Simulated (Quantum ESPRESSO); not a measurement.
# CrAgS2: which magnetic order is lowest

Aim: find out which collinear order of CrAgS2 costs least.

Main program and level: Quantum ESPRESSO 7.5; PBEsol with U = 3.5 eV on Cr d (ortho-atomic projectors); plane waves with GBRV 1.5 PBEsol potentials, no spin-orbit coupling.

The database entry behind the starting cell differs from later determinations by our own check (c about 0.3 % short), so it need not match the best structure at ambient conditions.

**1. The starting structure**

It takes space group R3m (No. 160, trigonal). The conventional cell has a = 3.497 Å, b = 3.497 Å, c = 20.481 Å, α = 90.00°, β = 90.00°, γ = 120.00°. Cr has 6 S at 2.39 to 2.45 Å nearest. Nearest to Ag lie 4 S at 2.36 to 2.71 Å. S has 1 Ag at 2.36 Å and 3 Cr at 2.39 Å nearest. S has 3 Cr at 2.45 Å and 3 Ag at 2.71 Å nearest. Farther neighbours and most contacts between anions are not listed.

The cell comes from the Crystallography Open Database.

**2. Run 1 (ferro +)**

The signs are those of the starting moments on the seeded atoms, the atoms that are given a moment.

pw.in reads:

```
&CONTROL
  calculation = 'scf'
  prefix = 'pwscf'
  outdir = './tmp'
  pseudo_dir = './pseudo'
  disk_io = 'nowf'
/
&SYSTEM
  ibrav = 0
  celldm(1) = 8
  nat = 4
  ntyp = 3
  ecutwfc = 40
  ecutrho = 280
  nbnd = 33
  occupations = 'smearing'
  smearing = 'fd'
  degauss = 0.00367493
  nspin = 2
  starting_magnetization(1) = 0.2143
  starting_magnetization(2) = 0
  starting_magnetization(3) = 0
/
&ELECTRONS
  conv_thr = 8d-09
  electron_maxstep = 150
  mixing_beta = 0.3
/
ATOMIC_SPECIES
Cr     51.9961 cr_pbesol_v1.5.uspp.F.UPF
Ag    107.8682 ag_pbesol_v1.4.uspp.F.UPF
S      32.0600 s_pbesol_v1.4.uspp.F.UPF
CELL_PARAMETERS alat
   0.4130705092666    0.2384863697119    1.6126450316025
  -0.4130705092666    0.2384863697119    1.6126450316025
   0.0000000000000   -0.4769727394473    1.6126450316025
ATOMIC_POSITIONS crystal
Cr      0.0000000000    0.0000000000    0.0000000000
Ag      0.1560000000    0.1560000000    0.1560000000
S       0.2713000000    0.2713000000    0.2713000000
S       0.7341000000    0.7341000000    0.7341000000
K_POINTS automatic
6 6 6 0 0 0
HUBBARD {ortho-atomic}
U Cr-3d 3.5000
```

The run is started by

```sh
OMP_NUM_THREADS=1 mpirun -n 4 pw.x -nk 4 -in pw.in > pw.out
```

Output:

```text
Program PWSCF v.7.5 starts

     Message from routine setup:
     using ibrav=0 with symmetry is DISCOURAGED, use correct ibrav instead

     K-points division:     npool     =       4
     Subspace diagonalization in iterative solution of the eigenvalue problem:

     G-vector sticks info
     --------------------
     sticks:   dense  smooth     PW     G-vecs:    dense   smooth      PW
     Sum        1917    1101    361                38649    16617    3167

     Using Slab Decomposition

     bravais-lattice index     =            0
     lattice parameter (alat)  =       8.0000  a.u.
     unit-cell volume          =     488.0314 (a.u.)^3
     number of atoms/cell      =            4
     number of atomic types    =            3
     number of electrons       =        45.00
     number of Kohn-Sham states=           33
     kinetic-energy cutoff     =      40.0000  Ry
     charge density cutoff     =     280.0000  Ry
     scf convergence threshold =      8.0E-09
     mixing beta               =       0.3000
     number of iterations used =            8  plain     mixing
     Exchange-correlation= SLA  PW   PSX  PSC
                           (   1   4  10   8   0   0   0)
     Hubbard projectors: ortho-atomic
     Hubbard parameters of DFT+U (Dudarev formulation) in eV:
     U(Cr-3d) =  3.5000

     Internal variables: lda_plus_u =T, lda_plus_u_kind = 0

     Internal variables: orbital_resolved =F, hub_pot_fix =F, apply_U = F

     celldm(1)=   8.000000  celldm(2)=   0.000000  celldm(3)=   0.000000
     celldm(4)=   0.000000  celldm(5)=   0.000000  celldm(6)=   0.000000

     crystal axes: (cart. coord. in units of alat)
               a(1) = (   0.413071   0.238486   1.612645 )
               a(2) = (  -0.413071   0.238486   1.612645 )
               a(3) = (   0.000000  -0.476973   1.612645 )

     reciprocal axes: (cart. coord. in units 2 pi/alat)
               b(1) = (  1.210447  0.698852  0.206700 )
               b(2) = ( -1.210447  0.698852  0.206700 )
               b(3) = ( -0.000000 -1.397704  0.206700 )

     PseudoPot. # 1 for Cr read from file:
     cr_pbesol_v1.5.uspp.F.UPF
     Pseudo is Ultrasoft + core correction, Zval = 14.0
     Generated by new atomic code, or converted to UPF format
     Using radial grid of  857 points,  6 beta functions with:
                l(1) =   0
                l(2) =   0
                l(3) =   1
                l(4) =   1
                l(5) =   2
                l(6) =   2
     Q(r) pseudized with  8 coefficients,  rinner =    0.950   0.950   0.950
                                                       0.950   0.950

     PseudoPot. # 2 for Ag read from file:
     ag_pbesol_v1.4.uspp.F.UPF
     Pseudo is Ultrasoft + core correction, Zval = 19.0
     Generated by new atomic code, or converted to UPF format
     Using radial grid of  887 points,  6 beta functions with:
                l(1) =   0
                l(2) =   0
                l(3) =   1
                l(4) =   1
                l(5) =   2
                l(6) =   2
     Q(r) pseudized with  6 coefficients,  rinner =    1.300   1.300   1.300
                                                       1.300   1.300

     PseudoPot. # 3 for S  read from file:
     s_pbesol_v1.4.uspp.F.UPF
     Pseudo is Ultrasoft + core correction, Zval =  6.0
     Generated by new atomic code, or converted to UPF format
     Using radial grid of  907 points,  6 beta functions with:
                l(1) =   0
                l(2) =   0
                l(3) =   1
                l(4) =   1
                l(5) =   2
                l(6) =   2
     Q(r) pseudized with  8 coefficients,  rinner =    1.300   1.300   1.300
                                                       1.300   1.300

     atomic species   valence    mass     pseudopotential
     Cr               14.00    51.99610     Cr( 1.00)
     Ag               19.00   107.86820     Ag( 1.00)
     S                 6.00    32.06000     S ( 1.00)

     Starting magnetic structure
     atomic species   magnetization
     Cr              0.214
     Ag              0.000
     S               0.000

      6 Sym. Ops. (no inversion) found

   Cartesian axes

     site n.     atom                  positions (alat units)
         1        Cr     tau(   1) = (   0.0000000   0.0000000   0.0000000  )
         2        Ag     tau(   2) = (   0.0000000  -0.0000000   0.7547179  )
         3        S      tau(   3) = (  -0.0000000  -0.0000000   1.3125318  )
         4        S      tau(   4) = (  -0.0000000  -0.0000000   3.5515282  )

     number of k points=    32  Fermi-Dirac smearing, width (Ry)=  0.0037
                       cart. coord. in units 2pi/alat
        k(    1) = (   0.0000000   0.0000000   0.0000000), wk =   0.0046296
        k(    2) = (  -0.0000000  -0.2329507   0.0344500), wk =   0.0277778
        k(    3) = (  -0.0000000  -0.4659013   0.0688999), wk =   0.0277778
        k(    4) = (   0.0000000   0.6988520  -0.1033499), wk =   0.0138889
        k(    5) = (  -0.2017412  -0.1164753   0.0688999), wk =   0.0277778
        [... 27 further k-points ...]

     Dense  grid:    38649 G-vectors     FFT dimensions: (  72,  72,  72)

     Smooth grid:    16617 G-vectors     FFT dimensions: (  60,  60,  60)

     Check: negative core charge=   -0.000003
     Generating pointlists ...
     new r_m :   0.2325 (alat units)  1.8597 (a.u.) for type    1
     new r_m :   0.2301 (alat units)  1.8408 (a.u.) for type    2
     new r_m :   0.2301 (alat units)  1.8408 (a.u.) for type    3

     Initial potential from superposition of free atoms

     starting charge      43.4999, renormalised to      45.0000

     negative rho (up, down):  6.965E-04 4.465E-04

     STARTING HUBBARD OCCUPATIONS:

     =================== HUBBARD OCCUPATIONS ===================
     ------------------------ ATOM    1 ------------------------
     Tr[ns(  1)] (up, down, total) =   3.40000  0.00000  3.40000
     Atomic magnetic moment for atom   1 =   3.40000
     [... lines left out ...]
     Number of occupied Hubbard levels =    3.4000

     Atomic wfc used for Hubbard projectors are orthogonalized

     Starting wfcs are   31 randomized atomic wfcs +    2 random wfcs

     Self-consistent Calculation

     iteration #  1     ecut=    40.00 Ry     beta= 0.30
     Davidson diagonalization with overlap
     ethr =  1.00E-02,  avg # of iterations =  5.6

     =================== HUBBARD OCCUPATIONS ===================
     ------------------------ ATOM    1 ------------------------
     Tr[ns(  1)] (up, down, total) =   4.82947  3.69870  8.52817
     Atomic magnetic moment for atom   1 =   1.13077
     [... lines left out ...]
     Number of occupied Hubbard levels =    8.5282

     negative rho (up, down):  6.421E-05 1.079E-04

     total energy              =    -496.20905084 Ry
     estimated scf accuracy    <      51.81584821 Ry

     total magnetization       =     1.01 Bohr mag/cell
     absolute magnetization    =     1.69 Bohr mag/cell

     iteration #  2     ecut=    40.00 Ry     beta= 0.30
     Davidson diagonalization with overlap
     ethr =  1.00E-02,  avg # of iterations =  4.2

     negative rho (up, down):  1.181E-04 4.228E-04

     total energy              =    -515.01640491 Ry
     estimated scf accuracy    <      95.08020483 Ry

     total magnetization       =     0.04 Bohr mag/cell
     absolute magnetization    =     0.13 Bohr mag/cell

     iteration #  3     ecut=    40.00 Ry     beta= 0.30
     Davidson diagonalization with overlap
     ethr =  1.00E-02,  avg # of iterations =  4.9

     negative rho (up, down):  2.356E-04 6.894E-04

     total energy              =    -518.66079680 Ry
     estimated scf accuracy    <      16.88256259 Ry

     total magnetization       =     0.20 Bohr mag/cell
     absolute magnetization    =     0.40 Bohr mag/cell

     [... further iterations left out ...]

     iteration # 15     ecut=    40.00 Ry     beta= 0.30
     Davidson diagonalization with overlap
     ethr =  6.48E-09,  avg # of iterations =  1.9

     negative rho (up, down):  0.000E+00 4.027E-03

     total energy              =    -518.95482521 Ry
     estimated scf accuracy    <       0.00000131 Ry

     total magnetization       =     3.00 Bohr mag/cell
     absolute magnetization    =     3.72 Bohr mag/cell

     iteration # 16     ecut=    40.00 Ry     beta= 0.30
     Davidson diagonalization with overlap
     ethr =  2.90E-09,  avg # of iterations =  2.0

     negative rho (up, down):  0.000E+00 4.027E-03

     total energy              =    -518.95482615 Ry
     estimated scf accuracy    <       0.00000012 Ry

     total magnetization       =     3.00 Bohr mag/cell
     absolute magnetization    =     3.73 Bohr mag/cell

     iteration # 17     ecut=    40.00 Ry     beta= 0.30
     Davidson diagonalization with overlap
     ethr =  2.77E-10,  avg # of iterations =  2.5

     negative rho (up, down):  0.000E+00 4.028E-03

     total energy              =    -518.95482621 Ry
     estimated scf accuracy    <       0.00000002 Ry

     total magnetization       =     3.00 Bohr mag/cell
     absolute magnetization    =     3.73 Bohr mag/cell

     iteration # 18     ecut=    40.00 Ry     beta= 0.30
     Davidson diagonalization with overlap
     ethr =  4.39E-11,  avg # of iterations =  3.6

     negative rho (up, down):  0.000E+00 4.028E-03

     Magnetic moment per site  (integrated on atomic sphere of radius R)
     atom   1 (R=0.232)  charge= 11.8375  magn=  2.9442
     atom   2 (R=0.230)  charge= 16.4033  magn= -0.0211
     atom   3 (R=0.230)  charge=  4.0215  magn= -0.1467
     atom   4 (R=0.230)  charge=  3.9905  magn= -0.1067

     End of self-consistent calculation

     =================== HUBBARD OCCUPATIONS ===================
     ------------------------ ATOM    1 ------------------------
     Tr[ns(  1)] (up, down, total) =   3.87197  0.52743  4.39940
     Atomic magnetic moment for atom   1 =   3.34453
     [... lines left out ...]
     Number of occupied Hubbard levels =    4.3994

     [... lines left out ...]
     the Fermi energy is    10.4341 ev

!    total energy              =    -518.95482623 Ry
     estimated scf accuracy    <          6.5E-09 Ry
     smearing contrib. (-TS)   =      -0.00000148 Ry
     internal energy E=F+TS    =    -518.95482475 Ry

     The total energy is F=E-TS. E is the sum of the following terms:
     one-electron contribution =    -283.85662041 Ry
     hartree contribution      =     158.31757164 Ry
     xc contribution           =     -67.82690155 Ry
     ewald contribution        =    -325.71938966 Ry
     Hubbard energy            =       0.13051523 Ry

     total magnetization       =     3.00 Bohr mag/cell
     absolute magnetization    =     3.73 Bohr mag/cell

     convergence has been achieved in  18 iterations

=------------------------------------------------------------------------------=
   JOB DONE.
=------------------------------------------------------------------------------=
```

Elapsed: 56 s, on 4 MPI ranks of AMD EPYC 9R14 (Zen 4), shared host; peak memory 0.76 GiB; 3.7 min of CPU time.

Spin moment in the atom's sphere by atom:

| atom | spin moment in the atom's sphere (μB) |
| --- | --- |
| Cr1 | 2.94 |
| Ag2 | -0.02 |
| S3 | -0.15 |
| S4 | -0.11 |

Read from the output:

```
smearing term TS       : 2.02e-5 eV
magnetization          : 3 μB
absolute magnetization : 3.728 μB
final state            : ferromagnetic
```

Spin density in the ac plane of the conventional cell at fractional y = 0.000, with atoms of Cr and Ag and S within 0.2 Å of it.

Ten even steps from '0' (0.0 e/Å³) to '9' (2.6 e/Å³), each cell a mean:
```
74200000000126
00000000000000
00000000000000
00000000000000
00000000000000
00000000000000
00000000000000
00000000000000
00000000000000
00000000000000
00000000000000
00000000000000
00000000000000
00000000000000
00000000000000
00000000000000
00000000000000
00000000000000
00000000000000
00000000000000
00000000000000
00000000000000
00000000000000
97210000000148
```
Columns run along a (3.5 Å), rows up along c (20.5 Å), edges of the conventional cell, whose origin can differ from the input's. Atoms in or near the plane, at fractional coordinates: Cr at (0.00, 0.00), Ag at (0.00, 0.84), S at (0.00, 0.73), S at (0.00, 0.27).

Valence density in the ac plane of the conventional cell at fractional y = 0.000, with atoms of Cr and Ag and S within 0.2 Å of it. It is the smooth field of the valence electrons, not physical close to the nuclei.

Ten steps, logarithmic in the rise over the least value, from '0' (0 e/Å³) to '9' (12 e/Å³), each cell a mean:
```
88632222222478
11122233322111
55322111112345
99853110124699
87532100012467
44332100012344
44443211123444
33332222222333
00112223221110
00012233322100
00011222221000
00011233321100
00001122111000
00001122111000
00012333322100
11112233221111
44332222222334
44443211123444
44322111112334
11111233321111
00001122211000
00001112111000
22222233322222
89742222223589
```
Columns run along a (3.5 Å), rows up along c (20.5 Å), edges of the conventional cell, whose origin can differ from the input's. Atoms in or near the plane, at fractional coordinates: Cr at (0.00, 0.00), Ag at (0.00, 0.84), S at (0.00, 0.73), S at (0.00, 0.27).

(Part 1 of 2 ends here.)

[Logs and program files are shortened in this print: banners, set-up blocks, solver, clock and traceback lines can be left out without a mark of their own.]

[Logs are printed without paths, hosts, clocks, repeated set-up lines and the standing remarks that a program may print on its own settings, such as how far it seeks lower states.]

[Hosts, paths, dates, database ids (printed as entryN), source tags and the programs' standing remarks are cut or masked in the printed files.]

[Where a cell is said to come from a database of computed structures, the database is the Materials Project.]
